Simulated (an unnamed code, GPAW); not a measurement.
# GeS2 (model structure) sheet: optical absorption, part 2 of 2

A sheet has no bulk dielectric constant, so the results for GeS2 (model structure) are given per area. The structure is a model built here, which may or may not match a known phase. The cell is first relaxed with the unnamed code.

GPAW 26.7.0; DFT, PBE, plane-wave PAW (GPAW data sets), scalar-relativistic, RPA, optical limit.

So far: Starting point; Relaxation.

**3. Ground state**

The self-consistent density comes first; it also tells whether there is a gap, which decides the occupations and the need for a Drude term.

This step: DFT, PBE, plane-wave PAW (GPAW data sets), scalar-relativistic, ground state (GPAW 26.7.0).

The cell differs from the one that the last finished run ended in (c 29.358 → 18.922 Å).

Contents of gs.py:

```python
from ase import Atoms
from ase.dft.bandgap import bandgap
from gpaw import GPAW, PW, FermiDirac

atoms = Atoms(['Ge', 'S', 'S'],
              cell=[[3.447065999349, 0.000000000029, 0.000000000000],
                    [-1.723532999699, 2.985246723943, 0.000000000000],
                    [0.000000000000, 0.000000000000, 18.922064280000]],
              scaled_positions=[[1.000000000000, 1.000000000000, 0.500000000000],
                                [0.666666666667, 0.333333333333, 0.573769893500],
                                [0.333333333333, 0.666666666667, 0.426230106500]],
              pbc=[True, True, False])
atoms.calc = GPAW(mode=PW(450), xc='PBE', kpts={'size': (8, 8, 1), 'gamma': True},
                  occupations=FermiDirac(0.05), maxiter=150, txt='gs.txt')
print('energy (eV)', atoms.get_potential_energy())
print('Fermi level (eV)', atoms.calc.get_fermi_level())
print('valence electrons', atoms.calc.get_number_of_electrons())
print('gap (eV)', bandgap(atoms.calc, output=None)[0])
print('direct gap (eV)', bandgap(atoms.calc, direct=True, output=None)[0])
atoms.calc.write('gs.gpw')
```

The run is started by

```bash
OMP_NUM_THREADS=1 python gs.py
```

Numbers of over 12 decimals in the logs are rounded to 6 here.

Output:

```text
__  _  _
 | _ |_)|_||  |
 |__||  | ||/\| - 26.7.0

Versions:
  Python: 3.12.14
  ASE:    3.29.0
  Numpy:  2.5.5
  Scipy:  1.18.1
  Libxc:  7.0.0

Input parameters:
  mode=PW(ecut=450.000000),
  kpts=MonkhorstPack(size=(8, 8, 1), gamma=True),
  maxiter=150,
  occupations=Occupations(name='fermi-dirac', width=0.05, fixmagmom=False),
  xc=XC(name='PBE')

Diagonalizing LCAO Hamiltonian
Converting LCAO to pw mode

           S Ge

        S

Atoms  # Å, Bohr magnetons
|   | symbol |         x |        y |         z |    initial magnetic moments |
| 0 |     Ge |  1.723533 | 2.985247 |  9.461032 | ( 0.0000,  0.0000,  0.0000) |
| 1 |      S |  1.723533 | 0.995082 | 10.856911 | ( 0.0000,  0.0000,  0.0000) |
| 2 |      S | -0.000000 | 1.990164 |  8.065153 | ( 0.0000,  0.0000,  0.0000) |

Unit cell  # Å
| periodic |         x |        y |         z |   lengths |     angles |
|      yes |  3.447066 | 0.000000 |  0.000000 |  3.447066 |  90.000000 |
|      yes | -1.723533 | 2.985247 |  0.000000 |  3.447066 |  90.000000 |
|       no |  0.000000 | 0.000000 | 18.922064 | 18.922064 | 120.000000 |

Number of symmetries: 12
Symmetry operations  # r_c * U_cc + t_c -> r_c
|    | kind |            matrix            |
|  0 |  σ   |  1, 1, 0,  0,-1, 0,  0, 0, 1 |
|  1 |  S6  |  1, 1, 0, -1, 0, 0,  0, 0,-1 |
|  2 |  E   |  1, 0, 0,  0, 1, 0,  0, 0, 1 |
|  3 |  C2  |  1, 0, 0, -1,-1, 0,  0, 0,-1 |
|  4 |  C2  |  0, 1, 0,  1, 0, 0,  0, 0,-1 |
|  5 |  C3  |  0, 1, 0, -1,-1, 0,  0, 0, 1 |
|  6 |  S6  |  0,-1, 0,  1, 1, 0,  0, 0,-1 |
|  7 |  σ   |  0,-1, 0, -1, 0, 0,  0, 0, 1 |
|  8 |  σ   | -1, 0, 0,  1, 1, 0,  0, 0, 1 |
|  9 |  i   | -1, 0, 0,  0,-1, 0,  0, 0,-1 |
| 10 |  C3  | -1,-1, 0,  1, 0, 0,  0, 0, 1 |
| 11 |  C2  | -1,-1, 0,  0, 1, 0,  0, 0,-1 |

BZ-sampling:
  Number of BZ points: 64
  Number of IBZ points: 10

  Monkhorst-Pack size: [8, 8, 1]
  Monkhorst-Pack shift: [0.0625, 0.0625, 0.0]

K-points  # in reciprocal-cell coordinates
|   |                                coordinates |     weight |
| 0 | (  0.00000000,   0.00000000,   0.00000000) | 0.01562500 |
| 1 | (  0.12500000,   0.00000000,   0.00000000) | 0.09375000 |
| 2 | (  0.25000000,  -0.12500000,   0.00000000) | 0.09375000 |
| 3 | (  0.25000000,   0.00000000,   0.00000000) | 0.09375000 |
| 4 | (  0.37500000,  -0.12500000,   0.00000000) | 0.18750000 |
| 5 | (  0.37500000,   0.00000000,   0.00000000) | 0.09375000 |
| 6 | (  0.37500000,   0.37500000,   0.00000000) | 0.09375000 |
| 7 | (  0.50000000,   0.25000000,   0.00000000) | 0.09375000 |
| 8 | (  0.50000000,   0.37500000,   0.00000000) | 0.18750000 |
| 9 | (  0.50000000,   0.50000000,   0.00000000) | 0.04687500 |

Plane wave coefficients: 4256
Cutoff: 450.000000 eV

Spin-components: 1 (collinear spins)
Bands:           12
Projectors:      15
Spin-degeneracy: 2
Datatype:        complex128

Parallelization:
  kpt:    1
  domain: 1
  band:   1

Density:
  Valence electrons: 16.0
  Components: 1
  Grid points: [18 18 96]
  Charge: 0.0  # |e|

Potential:
  Grid points: [18 18 96]

species:
  Ge:
    name:    Germanium
    id:
    Z:       32.0
    valence: 4
    core:    28
    charge:  0.0  # [|e|]
    compensation charges:
      type: gauss
      rc: 0.32  # [Å]
      lmax: 2
    cutoffs:
      filter: 1.77  # [Å]
      core: 3.42  # [Å]
    projectors
    | kind |    occ | energy [eV] | rcut [Å] |
    |   4s |  2.000 |     -11.726 |    1.005 |
    |   4p |  2.000 |      -3.896 |    1.005 |
    |    s |        |      15.485 |    1.005 |
    |    p |        |      23.315 |    1.005 |
    |    d |        |       0.000 |    1.005 |

    Using partial waves for Ge as LCAO basis

  S:
    name:    Sulfur
    id:
    Z:       16.0
    valence: 6
    core:    10
    charge:  0.0  # [|e|]
    compensation charges:
      type: gauss
      rc: 0.24  # [Å]
      lmax: 2
    cutoffs:
      filter: 1.77  # [Å]
      core: 1.66  # [Å]
    projectors
    | kind |    occ | energy [eV] | rcut [Å] |
    |   3s |  2.000 |     -17.254 |    0.974 |
    |   3p |  4.000 |      -7.008 |    0.979 |
    |    s |        |       9.957 |    0.974 |
    |    p |        |      20.203 |    0.979 |
    |    d |        |       0.000 |    0.900 |

    Using partial waves for S as LCAO basis

Reference energy: -78812.877648  # eV

eigensolver:
  PPCG
  Converge bands: occupied
  niter=2

density mixing:
  MSR1-Mixer
  Pratt-step length: 0.05
  Maximum mixing coefficient: 0.75
  Old densities: 10
  SVD Regularization: 0.005
  Good broyden scale: 1.0
  Trust region scale: 1.0
  Backstep threshold: 4.0
  History deletion threshold: 6.0
  Fourier metric: weight=20.0, sigma=0.015

occupation numbers:
  Fermi-Dirac:
    width: 0.0500  # eV

poisson solver:
  ecut: 3600.000000  # eV

xc functional:
  name: PBE with 2 nearest neighbor stencil

convergence criteria:
- Maximum [total energy] change in last 3 cyles: 0.0005 eV / valence electron
- Maximum integral of absolute [dens]ity change: 0.0001 electrons / valence electron
- Maximum integral of absolute [eigenst]ate change: 4e-08 eV^2 / valence electron
maximum number of iterations: 150

SCF iterations
|iter     |      energy | eigst |  dens |
|iter:   1||  -13.612967 | -0.14 |       |
|iter:   2||  -13.565037 | -1.68 | -1.00 |
|iter:   3||  -13.353362 | -1.63 | -1.04 |
|iter:   4||  -13.326002 | -2.22 | -1.47 |
|iter:   5||  -13.325124 | -3.44 | -1.84 |
|iter:   6||  -13.324765c| -3.90 | -2.15 |
|iter:   7||  -13.324783c| -4.94 | -3.05 |
|iter:   8||  -13.324784c| -6.30 | -3.64 |
|iter:   9||  -13.324785c| -6.98 | -4.32c|
|iter:  10||  -13.324785c| -7.69c| -4.94c|

Converged in 10 steps
Energy contributions relative to reference atoms: (reference = -78812.877648)

Energy contributions:
  Kinetic:          14.505404
  Coulomb:         -13.242750
  Zero:              0.122501
  External:          0.000000
  Xc:              -14.709901
  Entropy:          -0.000075
  Spinorbit:         0.000000
  ----------------------------
  Free energy:     -13.324822
  Extrapolated:    -13.324785

dipole moment: (16.769560, -9.681786, 0.000591)  # |e|*Ang

Fermi level: -2.597
Eigenvalues  # (at kpt = [0.000, 0.000, 0.000])
| band index |      eig [eV] | occ [0-2] |
|          0 |       -17.619 |     2.000 |
|          1 |       -15.261 |     2.000 |
|          2 |        -8.684 |     2.000 |
|          3 |        -4.127 |     2.000 |
|          4 |        -3.522 |     2.000 |
|          5 |        -3.522 |     2.000 |
|          6 |        -3.186 |     2.000 |
|          7 |        -3.186 |     2.000 |
|          8 |        -0.772 |     0.000 |
|          9 |         1.024 |     0.000 |
|         10 |         1.886 |     0.000 |
|         11 |         1.886 |     0.000 |

Gap: 0.737 eV
Transition (v -> c):
  (s=0, k=1, n=7, [0.12, 0.00, 0.00]) -> (s=0, k=9, n=8, [0.50, 0.50, 0.00])
Direct/indirect transitions are different
Direct gap: 1.160 eV
Transition at: (s=0, k=9, n=7, [0.50, 0.50, 0.00])
vacuum-level: 3.491  # V

--- standard output ---
energy (eV) -13.324785
Fermi level (eV) -2.596519
valence electrons 16.0
gap (eV) 0.737063
direct gap (eV) 1.159883
```

Read-outs, printed or worked out from the files:

| Item | Value |
| --- | --- |
| energy | -13.32 eV |
| Fermi energy | -2.597 eV |
| gap on the k-mesh | 0.7371 eV |
| direct gap on the mesh | 1.160 eV |
| electrons | 16 |

There is a gap, 0.74 eV on this mesh (points off the mesh can give less), so no carriers' term is needed.

**4. Bands for the response**

The response needs many more empty bands than the density does.

This step: DFT, PBE, plane-wave PAW (GPAW data sets), scalar-relativistic, bands at fixed density (GPAW 26.7.0).

Contents of nscf.py:

```python
from ase.dft.bandgap import bandgap
from gpaw import GPAW, FermiDirac

calc = GPAW('gs.gpw').fixed_density(kpts={'size': (24, 24, 1), 'gamma': True}, nbands=49, convergence={'bands': 43},
                                    occupations=FermiDirac(0.001), txt='nscf.txt')
print('gap (eV)', bandgap(calc, output=None)[0])
print('direct gap (eV)', bandgap(calc, direct=True, output=None)[0])
print('top band over the Fermi level (eV)', min(calc.get_eigenvalues(kpt=k)[42] for k in range(len(calc.get_ibz_k_points()))) - calc.get_fermi_level())
calc.write('full.gpw', mode='all')
```

The run is started by

```bash
OMP_NUM_THREADS=1 python nscf.py
```

Output:

```text
Diagonalizing LCAO Hamiltonian
Converting LCAO to pw mode
convergence criteria:
- Maximum integral of absolute [eigenst]ate change: 4e-08 eV^2 / valence electron
maximum number of iterations: 150

SCF iterations
|iter     |      energy | eigst |  dens |
|iter:   1||             | +3.63 |       |
|iter:   2||             | +2.27 |       |
|iter:   3||             | +1.26 |       |
|iter:   4||             | +0.20 |       |
|iter:   5||             | -0.77 |       |
|iter:   6||             | -1.59 |       |
|iter:   7||             | -2.35 |       |
|iter:   8||             | -3.01 |       |
|iter:   9||             | -3.67 |       |
|iter:  10||             | -4.28 |       |
|iter:  11||             | -4.87 |       |
|iter:  12||             | -5.41 |       |
|iter:  13||             | -5.91 |       |
|iter:  14||             | -6.38 |       |
|iter:  15||             | -6.78 |       |
|iter:  16||             | -7.19 |       |
|iter:  17||             | -7.53c|       |
SCF steps: 17
  __  _  _
 | _ |_)|_||  |
 |__||  | ||/\| - 26.7.0

Versions:
  Python: 3.12.14
  ASE:    3.29.0
  Numpy:  2.5.5
  Scipy:  1.18.1
  Libxc:  7.0.0

Input parameters:
  mode=PW(ecut=450.000000),
  convergence={'bands': 43},
  gpts=array([18, 18, 96]),
  kpts=MonkhorstPack(size=(24, 24, 1), gamma=True),
  maxiter=150,
  nbands=49,
  occupations=Occupations(name='fermi-dirac', width=0.001, fixmagmom=False),
  parallel={},
  xc=XC(name='PBE')

--- standard output ---
gap (eV) 0.737063
direct gap (eV) 1.159883
top band over the Fermi level (eV) 19.058907
```

**5. Dielectric function, RPA**

Transitions between filled and empty bands, summed over the zone, give the optical response, so mesh, band count and broadening shape it.

The induced potential is part of this response.

This step: DFT, PBE, plane-wave PAW (GPAW data sets), scalar-relativistic, RPA, optical limit (GPAW 26.7.0).

Contents of df.py:

```python
from gpaw.response.df import DielectricFunction

df = DielectricFunction('full.gpw', frequencies={'type': 'nonlinear', 'domega0': 0.03, 'omega2': 8},
                        ecut=30,
                        eta=0.1,
                        nbands=43,
                        truncation='2D',
                        txt='df.txt')
for direction in ['x', 'z']:
    df.get_polarizability(xc='RPA', direction=direction, filename=f'df_{direction}.csv')
```

The run is started by

```bash
OMP_NUM_THREADS=1 python df.py
```

Output:

```text
Using integrator: PointIntegrator
NonLinearFrequencyDescriptor(from 0.000 to 37.258 eV, 425 points)
Nonperiodic BCs:  [False False  True]
Using integrator: PointIntegrator
NonLinearFrequencyDescriptor(from 0.000 to 37.258 eV, 425 points)
Nonperiodic BCs:  [False False  True]

Calculating chi0 body with:
    Ground state adapter containing:
    Number of spins: 1
    Number of kpoints: 576
    Number of irreducible kpoints: 61
    Number of completely occupied states: 8
    Number of partially occupied states: 8

    Linear response parametrization:
    q_c: [0.0, 0.0, 0.0]
    Number of frequency points: 425
    Planewave cutoff: 30.0
    Number of bands: 43
    Number of planewaves: 83
    Broadening (eta): 0.1

Integrating chi0 body.

Symmetries of q_c:
    Direct symmetries (Uq -> q): 12
    Indirect symmetries (TUq -> q): 0
In total 12 allowed symmetries.

61 groups of equivalent kpoints. 89.409722% reduction.

Integral kind: spectral function

Calculating chi0 optical extensions with:
    Ground state adapter containing:
    Number of spins: 1
    Number of kpoints: 576
    Number of irreducible kpoints: 61
    Number of completely occupied states: 8
    Number of partially occupied states: 8

    Linear response parametrization:
    Number of frequency points: 425
    Planewave cutoff: 30.0
    Number of bands: 43
    Number of planewaves: 83
    Broadening (eta): 0.1
Integrating chi0 head and wings.

Symmetries of q_c:
    Direct symmetries (Uq -> q): 12
    Indirect symmetries (TUq -> q): 0
In total 12 allowed symmetries.

61 groups of equivalent kpoints. 89.409722% reduction.

Integral kind: spectral function wings
```

Numbers from this step:

```
static polarisability along x : 3.963 Å
strongest absorbance peak     : 5.432 eV
peak absorbance               : 20.70 %
```

Some rows of df_x.csv (energy; Re and Im without local fields; Re and Im with them):

```text
0.000000, 4.446527, 0.000000, 3.963145, 0.000000
0.460735, 4.516204, 0.031712, 4.026938, 0.029105
0.943989, 4.787325, 0.094584, 4.277814, 0.088655
1.451455, 5.235335, 0.551184, 4.674775, 0.540300
1.984998, 5.254305, 0.982519, 4.633050, 0.926728
2.546682, 6.268702, 1.734045, 5.538538, 1.593416
3.138794, 6.408955, 3.564835, 5.487277, 3.274819
3.763875, 4.614808, 7.433555, 4.161183, 6.320915
4.424758, 2.532186, 5.337665, 2.102241, 4.907226
5.124608, 3.209449, 6.567382, 2.635075, 5.465192
5.866977, -0.874868, 6.545176, -0.590345, 4.695676
6.655862, -1.508272, 4.828281, -0.596207, 3.738301
7.495775, -2.748431, 1.947995, -2.633805, 2.300439
8.391833, -1.264572, 1.679728, -1.327213, 1.390788
9.349861, -1.343900, 2.100144, -0.908559, 1.631029
10.376517, -1.634400, 1.107406, -1.332551, 1.094273
11.479449, -1.250212, 0.708286, -1.073298, 0.692665
12.667487, -0.927010, 0.651813, -0.765059, 0.516234
13.950874, -0.971976, 0.463183, -0.685213, 0.474223
15.341572, -0.842370, 0.270075, -0.694230, 0.411650
16.853625, -0.669225, 0.196507, -0.557543, 0.267773
18.503643, -0.546013, 0.150889, -0.416380, 0.205939
```

The absorbance of the free sheet, E ∥ x has structure finer than the step of the table below, so its rows give means over 0.5 eV, whole bins alone (the curve runs from 0 to 19.0 eV). Peaks (eV: height): 3.89: 14.1, 5.42: 20.6, 7.04: 16.7, 9.75: 9.62.

Values under the direct gap are tails of Lorentzian lines. The absorbance of the free sheet, E ∥ x by photon energy; means over each step:

```csv
photon energy (eV),"absorbance of the free sheet, E ∥ x (%)"
0.5,0.0116
1.0,0.0883
1.5,0.592
2.0,1.29
2.5,2.50
3.0,5.29
3.5,9.56
4.0,12.8
4.5,11.9
5.0,13.6
5.5,17.1
6.0,13.8
6.5,13.5
7.0,15.5
7.5,10.1
8.0,6.83
8.5,6.92
9.0,7.44
9.5,9.06
10.0,8.50
10.5,6.72
11.0,5.13
11.5,4.84
12.0,4.46
12.5,3.98
13.0,4.32
13.5,4.06
14.0,4.03
14.5,4.11
15.0,4.23
15.5,3.61
16.0,3.14
16.5,2.93
17.0,2.65
17.5,2.30
18.0,2.15
18.5,2.33
```

Values under the direct gap are tails of Lorentzian lines. The Im polarisability per area by photon energy; read off at these points:

```csv
photon energy (eV),E ∥ x (Å),E ∥ z (Å)
0.00,0,0
0.50,0.0321,1.5e-4
1.00,0.105,3.1e-4
1.50,0.565,5.2e-4
2.00,0.911,8.8e-4
2.50,1.52,0.00147
3.00,2.78,0.00234
3.50,5.01,0.00903
3.89,6.69,0.0155
4.00,6.14,0.0135
4.50,4.91,0.00891
5.00,4.86,0.00628
5.42,7.66,0.00769
5.50,6.82,0.00965
5.87,4.69,0.0254
6.00,4.23,0.0346
6.50,3.56,0.0312
7.00,4.41,0.0339
7.50,2.29,0.0443
8.00,1.45,0.0559
8.50,1.33,0.0881
9.00,1.34,0.106
9.50,1.62,0.110
10.00,1.45,0.142
10.50,1.09,0.107
11.00,0.765,0.154
11.50,0.683,0.106
12.00,0.624,0.135
12.50,0.494,0.124
13.00,0.554,0.146
13.50,0.488,0.173
14.00,0.468,0.145
14.50,0.482,0.158
15.00,0.470,0.208
15.50,0.383,0.246
16.00,0.317,0.271
16.50,0.290,0.316
17.00,0.256,0.383
17.50,0.211,0.514
18.00,0.190,0.543
18.50,0.206,0.572
18.62,0.208,0.578
```

The Re polarisability per area by photon energy:

```csv
photon energy (eV),E ∥ x (Å),E ∥ z (Å)
0.0,3.96,0.358
0.5,4.04,0.359
1.0,4.33,0.360
1.5,4.70,0.362
2.0,4.67,0.364
2.5,5.44,0.368
3.0,5.42,0.374
3.5,5.61,0.380
4.0,1.96,0.378
4.5,1.78,0.381
5.0,2.45,0.392
5.5,-1.76,0.410
6.0,-1.04,0.417
6.5,-1.01,0.415
7.0,-1.32,0.433
7.5,-2.63,0.439
8.0,-1.57,0.475
8.5,-1.20,0.462
9.0,-0.933,0.455
9.5,-0.973,0.463
10.0,-1.28,0.432
10.5,-1.30,0.458
11.0,-1.29,0.465
11.5,-1.06,0.443
12.0,-0.948,0.468
12.5,-0.842,0.499
13.0,-0.736,0.517
13.5,-0.732,0.517
14.0,-0.678,0.514
14.5,-0.669,0.566
15.0,-0.657,0.603
15.5,-0.675,0.638
16.0,-0.609,0.660
16.5,-0.601,0.697
17.0,-0.561,0.718
17.5,-0.517,0.755
18.0,-0.457,0.679
18.5,-0.417,0.687
```

**6. Results**

| Property | Result |
| --- | --- |
| static polarisability along x | 3.96 Å |
| strongest absorbance peak | 5.43 eV |
| peak absorbance | 20.7 % |

**Reading.** At this level (PBE, RPA) the GeS2 sheet has a static in-plane polarisability of 3.96 Å and absorbs 1.5 % of green light at normal incidence. In the base run the highest peak of the absorbance is 20.7 % of normally incident light, at 5.43 eV (E ∥ x, up to 19 eV). On the mesh the gap is 0.74 eV and the least direct gap 1.16 eV, so on this mesh the band edges lie at different points. Excitons and phonon-assisted transitions are missing; PBE gaps are as a rule too small, which pulls the onset down and the polarisability up. The sum runs over mesh points, so small or evenly spaced maxima can still be ripples of the mesh. The curves end at 19 eV, about where the summed bands run out. GPAW gives the polarisability directly, with the Coulomb interaction cut off across the sheet.

[Machine, clock and banner lines and Python warnings are left out of the logs.]

[Logs are printed without paths, hosts, clocks, repeated set-up lines and the standing remarks that a program may print on its own settings, such as how far it seeks lower states.]

[Hosts, paths, dates, database ids (printed as entryN), source tags and the programs' standing remarks are cut or masked in the printed files.]
